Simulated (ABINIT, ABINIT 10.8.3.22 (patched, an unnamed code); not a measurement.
**BaTe (Fm-3m): one start, several treatments of the self-energy**

Aim: compare treatments of exchange, screening and correlation for the gap of BaTe (Fm-3m).

Calculated with ABINIT 10.8.3.22 (patched build); PBE and many-body steps on it, plane waves.

The database entry behind the starting cell differs from later determinations by our own check (about 0.2 % short), so it need not match the best structure at ambient conditions.

## (1) Set-up

Symmetry: Fm-3m, No. 225, cubic system. The conventional cell has a = 6.986 Å, b = 6.986 Å, c = 6.986 Å, α = 90.00°, β = 90.00°, γ = 90.00°. Ba has 6 Te at 3.49 Å nearest. Nearest to Te lie 6 Ba at 3.49 Å. Farther neighbours and most contacts between anions are not listed.

The cell and positions come from the Crystallography Open Database and are kept as given unless a step says otherwise. Spin-orbit coupling is left out unless a step names it.

## (2) Empty states on the mesh, 2×2×2 mesh, 165 bands

This step: ABINIT 10.8.3.22 (patched build); DFT, PBE, plane waves, norm-conserving pseudopotentials.

The sums over transitions need many empty states on a uniform mesh; this step solves for them.

run.abi

```
acell 3*1.0 Angstrom
rprim 
  -0.000000000000 3.493000000000 3.493000000000
  3.493000000000 -0.000000000000 3.493000000000
  3.493000000000 3.493000000000 -0.000000000000
ntypat 2
znucl 56 52
natom 2
typat 1 2
xred 
  0.000000000000 0.000000000000 0.000000000000
  0.500000000000 0.500000000000 0.500000000000
pp_dirpath "pseudos"
pseudos "Ba.upf, Te.upf"
ecut 34
ngkpt 2 2 2
nshiftk 1
shiftk 0 0 0
kptopt 1
chksymbreak 0
iscf -2
irdden 1
istwfk *1
nband 165
nbdbuf 14
tolwfr 1e-09
nstep 60
prtvol 0
indata_prefix "in"
outdata_prefix "out"
tmpdata_prefix "tmp"
```

Run with:

```console
$ abinit run.abi > log
```

Numbers of over 12 decimals in the logs are rounded to 6 here.

The log of the run:

```text
.Version 10.8.3.22 of ABINIT. v10.8.2 released Aug 2026.

 Symmetries : space group Fm -3 m (#225); Bravais cF (face-center cubic)
[... echo of the input left out ...]
== DATASET  1 ==================================================================
-   mpi_nproc: 1, omp_nthreads: -1 (-1 if OMP is not activated)

--- !DatasetInfo
iteration_state: {dtset: 1, }
dimensions: {natom: 2, nkpt: 3, mband: 165, nsppol: 1, nspinor: 1, nspden: 1, mpw: 5577, }
cutoff_energies: {ecut:  34.0, pawecutdg:  -1.0, }
[...]
2.69094    2.69112    2.69112    2.70736    2.71669    2.71669    2.71669    2.77439
   2.77439    2.77439    2.83749    2.85781    2.85781    2.85781    2.87756    2.87756
   2.87756    2.92362    2.92363    2.92720    2.95408
 prteigrs : prtvol=0 or 1, do not print more k-points.

== END DATASET(S) ==============================================================
================================================================================

 -outvars: echo values of variables after computation  --------
            nband         165
             nkpt           3
          spgroup         225
 [... the other variables as echoed above ...]

 Calculation completed.
```

The job ended after 87 s (1 MPI rank of Arm Neoverse V1, shared host; peak memory 0.12 GiB).

This step gave:

| Item | Value |
| --- | --- |
| gap | 1.541 eV |
| k of the valence top | 0, 0, 0 |
| k of the conduction bottom | 0.5, 0.5, 0 |
| least direct gap | 1.914 eV |
| k points computed | 3 |
| lowest point of the top converged band, above the valence top | 70.2889 eV |

On this mesh the gap is 1.541 eV.

The density comes from a self-consistent run that is not shown.

## (3) Screening, 2×2×2 mesh, 69 bands, screening to 114.3 eV

The RPA dielectric matrix is built and inverted for each q.

This step: RPA screening on PBE, plane waves, norm-conserving pseudopotentials.

run.abi: that of step 2 with these lines changed.

```diff
@@ -20,10 +20,11 @@
 chksymbreak 0
-iscf -2
-irdden 1
 istwfk *1
-nband 165
-nbdbuf 14
-tolwfr 1e-09
-nstep 60
-prtvol 0
+occopt 1
+irdwfk 1
+optdriver 3
+nband 69
+ecuteps 4.2
+inclvkb 2
+awtr 1
+symchi 1
 indata_prefix "in"
```

Run with:

```console
$ abinit run.abi > log
```

The log of the run:

```text
.Version 10.8.3.22 of ABINIT. v10.8.2 released Aug 2026.

 Symmetries : space group Fm -3 m (#225); Bravais cF (face-center cubic)
[... echo of the input left out ...]
== DATASET  1 ==================================================================
-   mpi_nproc: 1, omp_nthreads: -1 (-1 if OMP is not activated)

--- !DatasetInfo
iteration_state: {dtset: 1, }
dimensions: {natom: 2, nkpt: 3, mband: 69, nsppol: 1, nspinor: 1, nspden: 1, mpw: 5577, }
cutoff_energies: {ecut:  34.0, pawecutdg:  -1.0, }
electrons: {nelect:   2.60000000E+01, charge:   0.00000000E+00, occopt:   1.00000000E+00, tsmear:   1.00000000E-02, }

 SCREENING: Calculation of the susceptibility and dielectric matrices

 Based on a program developped by R.W. Godby, V. Olevano, G. Onida, and L. Reining.
 Incorporated in ABINIT by V. Olevano, G.-M. Rignanese, and M. Torrent.
.Using double precision arithmetic ; gwpc =  8

[... cell and pseudopotentials left out ...]
--------------------------------------------------------------------------------

 ==== K-mesh for the wavefunctions ====
 Number of points in the irreducible wedge :     3
[... list of points left out ...]
 Together with 48 symmetry operations and time-reversal symmetry
 yields     8 points in the full Brillouin Zone.

 ==== Q-mesh for the screening function ====
 Number of points in the irreducible wedge :     3
[... list of points left out ...]
 Together with 48 symmetry operations and time-reversal symmetry
 yields     8 points in the full Brillouin Zone.

 setmesh: FFT mesh size selected  =    36x   36x   36
          total number of points  =        46656

 vcoul_init : cutoff-mode = AUXILIARY_FUNCTION
 q-points for optical limit:   1
     1)      0.000010    0.000020    0.000030

- screening: taking advantage of time-reversal symmetry
- Maximum band index for partially occupied states nbvw = 13
- Remaining bands to be divided among processors   nbcw = 56
- Number of bands treated by each node ~56

 Number of electrons calculated from density =   26.0000; Expected =   26.0000
 average of density, n =  0.045201
 r_s =    1.7415
 omega_plasma =   20.5084 [eV]

 calculating chi0 at frequencies [eV] :
  1    0.000000E+00    0.000000E+00
  2    0.000000E+00    2.050837E+01

--------------------------------------------------------------------------------
  q-point number  1        q = ( 0.000000, 0.000000, 0.000000) [r.l.u.]
--------------------------------------------------------------------------------
[... chi0 elements left out ...]
 For q-point:  0.000010 0.000020 0.000030
  dielectric constant =  11.4463
  dielectric constant without local fields =  13.8443

  Average fulfillment of the sum rule on Im[epsilon] for q-point    1 :     58.53  [%]
[... wings left out ...]
  q-point number  2        q = ( 0.500000, 0.000000, 0.000000) [r.l.u.]
--------------------------------------------------------------------------------
[... chi0 elements left out ...]
  Average fulfillment of the sum rule on Im[epsilon] for q-point    2 :     67.51  [%]

 [... 1 further q-points ...]
```

The job ended after 12 s (1 MPI rank; peak memory 0.25 GiB).

Numbers from this step:

```yaml
eps_infinity_with_local_fields_on_this_mesh_along_the_program_s_q_direction: 11.45
the_same_without_local_fields: 13.84
plasma_frequency: 20.51 eV
plane_waves_in_the_screening_matrix: 259
```

Local fields lower ε∞ by 17 %. On a Γ-centred mesh this coarse the value itself is usually too large, while a short band sum pulls it down.

## (4) G0W0, Godby-Needs plasmon pole

The self-energy is evaluated for the states that the input lists, and the levels follow from it, in one-shot runs by the linearised quasiparticle equation.

This step: G0W0 on PBE, plane waves, norm-conserving pseudopotentials.

run.abi: that of step 3 with these lines changed.

```diff
@@ -23,8 +23,17 @@
 irdwfk 1
-optdriver 3
+optdriver 4
 nband 69
+gwcalctyp 0
+ecutsigx 34
+symsigma 1
+nkptgw 2
+kptgw 
+  0.0000000000 0.0000000000 0.0000000000
+  0.5000000000 0.5000000000 0.0000000000
+bdgw 
+  11 17
+  12 15
 ecuteps 4.2
-inclvkb 2
-awtr 1
-symchi 1
+irdscr 1
+ppmodel 1
 indata_prefix "in"
```

Run with:

```console
$ abinit run.abi > log
```

The log of the run:

```text
.Version 10.8.3.22 of ABINIT. v10.8.2 released Aug 2026.

 Symmetries : space group Fm -3 m (#225); Bravais cF (face-center cubic)
[... echo of the input left out ...]
== DATASET  1 ==================================================================
-   mpi_nproc: 1, omp_nthreads: -1 (-1 if OMP is not activated)

--- !DatasetInfo
iteration_state: {dtset: 1, }
dimensions: {natom: 2, nkpt: 3, mband: 69, nsppol: 1, nspinor: 1, nspden: 1, mpw: 5577, }
cutoff_energies: {ecut:  34.0, pawecutdg:  -1.0, }
electrons: {nelect:   2.60000000E+01, charge:   0.00000000E+00, occopt:   1.00000000E+00, tsmear:   1.00000000E-02, }

 SIGMA: Calculation of the GW corrections

 Based on a program developped by R.W. Godby, V. Olevano, G. Onida, and L. Reining.
 Incorporated in ABINIT by V. Olevano, G.-M. Rignanese, and M. Torrent.
.Using double precision arithmetic ; gwpc =  8

[... cell and pseudopotentials left out ...]
--------------------------------------------------------------------------------

 ==== K-mesh for the wavefunctions ====
 Number of points in the irreducible wedge :     3
[... list of points left out ...]
 Together with 48 symmetry operations and time-reversal symmetry
 yields     8 points in the full Brillouin Zone.

 ==== Q-mesh for screening function ====
 Number of points in the irreducible wedge :     3
[... list of points left out ...]
 Together with 48 symmetry operations and time-reversal symmetry
 yields     8 points in the full Brillouin Zone.

 vcoul_init : cutoff-mode = AUXILIARY_FUNCTION
 q-points for optical limit:   1
     1)      0.000010    0.000020    0.000030
 setmesh: FFT mesh size selected  =    50x   50x   50
          total number of points  =       125000

 Number of electrons calculated from density =   26.0000; Expected =   26.0000
 average of density, n =  0.045201
 r_s =    1.7415
 omega_plasma =   20.5084 [eV]

 === KS Band Gaps ===
  >>>> For spin  1
   Minimum direct gap =   1.9141 [eV], located at k-point      :   0.5000  0.5000  0.0000
   Fundamental gap    =   1.5408 [eV], Top of valence bands at :   0.0000  0.0000  0.0000
                                       Bottom of conduction at :   0.5000  0.5000  0.0000
 SIGMA fundamental parameters:
 PLASMON POLE MODEL  1
 number of plane-waves for SigmaX                 5577
 number of plane-waves for SigmaC and W            259
 number of plane-waves for wavefunctions          5577
 number of bands                                    69
 number of independent spin polarizations            1
 number of spinorial components                      1
 number of k-points in IBZ                           3
 number of q-points in IBZ                           3
 number of symmetry operations                      48
 number of k-points in BZ                            8
 number of q-points in BZ                            8
 number of frequencies for dSigma/dE                 9
 frequency step for dSigma/dE [eV]                0.25
 number of omega for Sigma on real axis              0
 max omega for Sigma on real axis  [eV]           0.00
 zcut for avoiding poles [eV]                     0.10

 EPSILON^-1 parameters (SCR file):
 dimension of the eps^-1 matrix on file            259
 dimension of the eps^-1 matrix used               259
 number of plane-waves for wavefunctions          5577
 number of bands                                    69
 number of q-points in IBZ                           3
 number of frequencies                               2
 number of real frequencies                          1
 number of imag frequencies                          1

 matrix elements of self-energy operator (all in [eV])

 Perturbative Calculation

--- !SelfEnergy_ee
iteration_state: {dtset: 1, }
kpoint     : [   0.000,    0.000,    0.000, ]
spin       : 1
KS_gap     :    2.952
QP_gap     :    4.024
Delta_QP_KS:    1.073
data: !SigmaeeData |
     Band     E0 <VxcDFT>   SigX SigC(E0)      Z dSigC/dE  Sig(E)    E-E0       E
       11   3.636 -11.650 -14.560   2.083   0.798  -0.253 -12.310  -0.660   2.975
       12   3.636 -11.650 -14.560   2.083   0.798  -0.253 -12.310  -0.660   2.975
       13   3.636 -11.650 -14.560   2.083   0.798  -0.253 -12.310  -0.660   2.975
       14   6.588  -8.112  -4.136  -3.474   0.821  -0.218  -7.700   0.412   7.000
       15   6.594  -8.447  -4.047  -3.553   0.813  -0.230  -7.759   0.688   7.282
       16   6.594  -8.447  -4.047  -3.553   0.813  -0.230  -7.759   0.688   7.282
       17   6.594  -8.447  -4.047  -3.553   0.813  -0.230  -7.759   0.688   7.282

--- !SelfEnergy_ee
iteration_state: {dtset: 1, }
kpoint     : [   0.500,    0.500,    0.000, ]
spin       : 1
KS_gap     :    1.914
QP_gap     :    3.040
Delta_QP_KS:    1.126
data: !SigmaeeData |
     Band     E0 <VxcDFT>   SigX SigC(E0)      Z dSigC/dE  Sig(E)    E-E0       E
       12   3.263 -11.355 -14.238   2.054   0.797  -0.255 -12.016  -0.661   2.602
       13   3.263 -11.355 -14.238   2.054   0.797  -0.255 -12.016  -0.661   2.602
       14   5.177  -7.544  -3.643  -3.331   0.817  -0.224  -7.079   0.465   5.641
       15   8.114 -10.441  -5.557  -3.566   0.812  -0.232  -9.371   1.070   9.184

== END DATASET(S) ==============================================================
================================================================================

 -outvars: echo values of variables after computation  --------
           etotal      0.0000000000E+00
            nband          69
             nkpt           3
          spgroup         225
 [... the other variables as echoed above ...]

 Calculation completed.
```

Elapsed: 13 s, on 1 MPI rank; peak memory 0.28 GiB.

This step gave:

| Property | Result |
| --- | --- |
| G0W0 gap on the points computed | 2.666 eV |
| starting gap on the mesh | 1.541 eV |
| k of the valence top | 0, 0, 0 |
| k of the conduction bottom | 0.5, 0.5, 0 |
| Z at the valence top | 0.798 |
| Z at the conduction bottom | 0.817 |
| least direct G0W0 gap on the computed points | 3.039 eV |

The gap on the mesh goes from 1.54 eV to 2.67 eV, a correction of +1.13 eV.

## (5) G0W0, Engel-Farid plasmon pole

run.abi: that of step 4 with these lines changed.

```diff
@@ -37,3 +37,3 @@
 irdscr 1
-ppmodel 1
+ppmodel 4
 indata_prefix "in"
```

Run with:

```console
$ abinit run.abi > log
```

The log of the run:

```text
.Version 10.8.3.22 of ABINIT. v10.8.2 released Aug 2026.

 Symmetries : space group Fm -3 m (#225); Bravais cF (face-center cubic)
[... echo of the input left out ...]
== DATASET  1 ==================================================================
-   mpi_nproc: 1, omp_nthreads: -1 (-1 if OMP is not activated)

--- !DatasetInfo
iteration_state: {dtset: 1, }
dimensions: {natom: 2, nkpt: 3, mband: 69, nsppol: 1, nspinor: 1, nspden: 1, mpw: 5577, }
cutoff_energies: {ecut:  34.0, pawecutdg:  -1.0, }
electrons: {nelect:   2.60000000E+01, charge:   0.00000000E+00, occopt:   1.00000000E+00, tsmear:   1.00000000E-02, }

 SIGMA: Calculation of the GW corrections

 Based on a program developped by R.W. Godby, V. Olevano, G. Onida, and L. Reining.
 Incorporated in ABINIT by V. Olevano, G.-M. Rignanese, and M. Torrent.
.Using double precision arithmetic ; gwpc =  8

[... cell and pseudopotentials left out ...]
--------------------------------------------------------------------------------

 ==== K-mesh for the wavefunctions ====
 Number of points in the irreducible wedge :     3
[... list of points left out ...]
 Together with 48 symmetry operations and time-reversal symmetry
 yields     8 points in the full Brillouin Zone.

 ==== Q-mesh for screening function ====
 Number of points in the irreducible wedge :     3
[... list of points left out ...]
 Together with 48 symmetry operations and time-reversal symmetry
 yields     8 points in the full Brillouin Zone.

 vcoul_init : cutoff-mode = AUXILIARY_FUNCTION
 q-points for optical limit:   1
     1)      0.000010    0.000020    0.000030
 setmesh: FFT mesh size selected  =    50x   50x   50
          total number of points  =       125000

 Number of electrons calculated from density =   26.0000; Expected =   26.0000
[...]
number of omega for Sigma on real axis              0
 max omega for Sigma on real axis  [eV]           0.00
 zcut for avoiding poles [eV]                     0.10

 EPSILON^-1 parameters (SCR file):
 dimension of the eps^-1 matrix on file            259
 dimension of the eps^-1 matrix used               259
 number of plane-waves for wavefunctions          5577
 number of bands                                    69
 number of q-points in IBZ                           3
 number of frequencies                               2
 number of real frequencies                          1
 number of imag frequencies                          1

 matrix elements of self-energy operator (all in [eV])

 Perturbative Calculation

--- !SelfEnergy_ee
iteration_state: {dtset: 1, }
kpoint     : [   0.000,    0.000,    0.000, ]
spin       : 1
KS_gap     :    2.952
QP_gap     :    4.012
Delta_QP_KS:    1.060
data: !SigmaeeData |
     Band     E0 <VxcDFT>   SigX SigC(E0)      Z dSigC/dE  Sig(E)    E-E0       E
       11   3.636 -11.650 -14.560   1.982   0.798  -0.253 -12.391  -0.741   2.895
       12   3.636 -11.650 -14.560   1.982   0.798  -0.253 -12.391  -0.741   2.895
       13   3.636 -11.650 -14.560   1.982   0.798  -0.253 -12.391  -0.741   2.895
[...]
--- !SelfEnergy_ee
iteration_state: {dtset: 1, }
kpoint     : [   0.500,    0.500,    0.000, ]
spin       : 1
KS_gap     :    1.914
QP_gap     :    3.064
Delta_QP_KS:    1.150
data: !SigmaeeData |
     Band     E0 <VxcDFT>   SigX SigC(E0)      Z dSigC/dE  Sig(E)    E-E0       E
[...]
14   5.177  -7.544  -3.643  -3.410   0.816  -0.226  -7.144   0.400   5.576
       15   8.114 -10.441  -5.557  -3.594   0.808  -0.238  -9.399   1.043   9.156

== END DATASET(S) ==============================================================
================================================================================

 -outvars: echo values of variables after computation  --------
           etotal      0.0000000000E+00
            nband          69
             nkpt           3
          spgroup         225
 [... the other variables as echoed above ...]

 Calculation completed.
```

Run time: 7 s. Hardware: 1 MPI rank; peak memory 0.28 GiB.

Numbers from this step:

```yaml
g0w0_gap_on_the_points_computed: 2.681 eV
starting_gap_on_the_mesh: 1.541 eV
k_of_the_valence_top: 0, 0, 0
k_of_the_conduction_bottom: 0.5, 0.5, 0
z_at_the_valence_top: 0.798
z_at_the_conduction_bottom: 0.816
least_direct_g0w0_gap_on_the_computed_points: 3.064 eV
```

Against G0W0 in ABINIT (2×2×2 mesh, 69 bands, screening to 114.3 eV, Godby-Needs plasmon pole), the gap moves by +0.015 eV.

## (6) G0W0, von der Linden-Horsch plasmon pole

run.abi: that of step 5 with these lines changed.

```diff
@@ -37,3 +37,3 @@
 irdscr 1
-ppmodel 4
+ppmodel 3
 indata_prefix "in"
```

Run with:

```console
$ abinit run.abi > log
```

The log of the run:

```text
.Version 10.8.3.22 of ABINIT. v10.8.2 released Aug 2026.

 Symmetries : space group Fm -3 m (#225); Bravais cF (face-center cubic)
[... echo of the input left out ...]
== DATASET  1 ==================================================================
-   mpi_nproc: 1, omp_nthreads: -1 (-1 if OMP is not activated)

--- !DatasetInfo
iteration_state: {dtset: 1, }
dimensions: {natom: 2, nkpt: 3, mband: 69, nsppol: 1, nspinor: 1, nspden: 1, mpw: 5577, }
cutoff_energies: {ecut:  34.0, pawecutdg:  -1.0, }
[...]
Band     E0 <VxcDFT>   SigX SigC(E0)      Z dSigC/dE  Sig(E)    E-E0       E
[...]
14   5.177  -7.544  -3.643  -3.643   0.865  -0.156  -7.321   0.222   5.399
       15   8.114 -10.441  -5.557  -3.744   0.856  -0.168  -9.465   0.977   9.090

== END DATASET(S) ==============================================================
================================================================================

 -outvars: echo values of variables after computation  --------
           etotal      0.0000000000E+00
            nband          69
             nkpt           3
          spgroup         225
 [... the other variables as echoed above ...]

 Calculation completed.
```

Wall time 7 s (1 MPI rank); peak memory 0.28 GiB.

This step gave:

| Item | Value |
| --- | --- |
| G0W0 gap on the points computed | 2.706 eV |
| starting gap on the mesh | 1.541 eV |
| k of the valence top | 0, 0, 0 |
| k of the conduction bottom | 0.5, 0.5, 0 |
| least direct G0W0 gap on the computed points | 3.099 eV |

Against G0W0 in ABINIT (2×2×2 mesh, 69 bands, screening to 114.3 eV, Godby-Needs plasmon pole), the gap moves by +0.040 eV.

(Part 1 of 2 ends here.)

[Paths, hosts, dates, memory and timing lines, banners, echoed tables and standing remarks are left out of the program output.]

[Logs are printed without paths, hosts, clocks, repeated set-up lines and the standing remarks that a program may print on its own settings, such as how far it seeks lower states.]

[Runs of the session that timed out or met a known fault of the program may be left out.]

[Hosts, paths, dates, database ids (printed as entryN), source tags and the programs' standing remarks are cut or masked in the printed files.]

[G0W0 gaps are taken among the corrected bands and points alone; a level outside them can change the order at an edge.]

[Where the unnamed code stands beside ABINIT at settings called matched, ABINIT's density can come from a denser mesh and the files from another edition; pairs whose starting gaps differed by over 0.03 eV were left out, so agreement reads better than it is.]
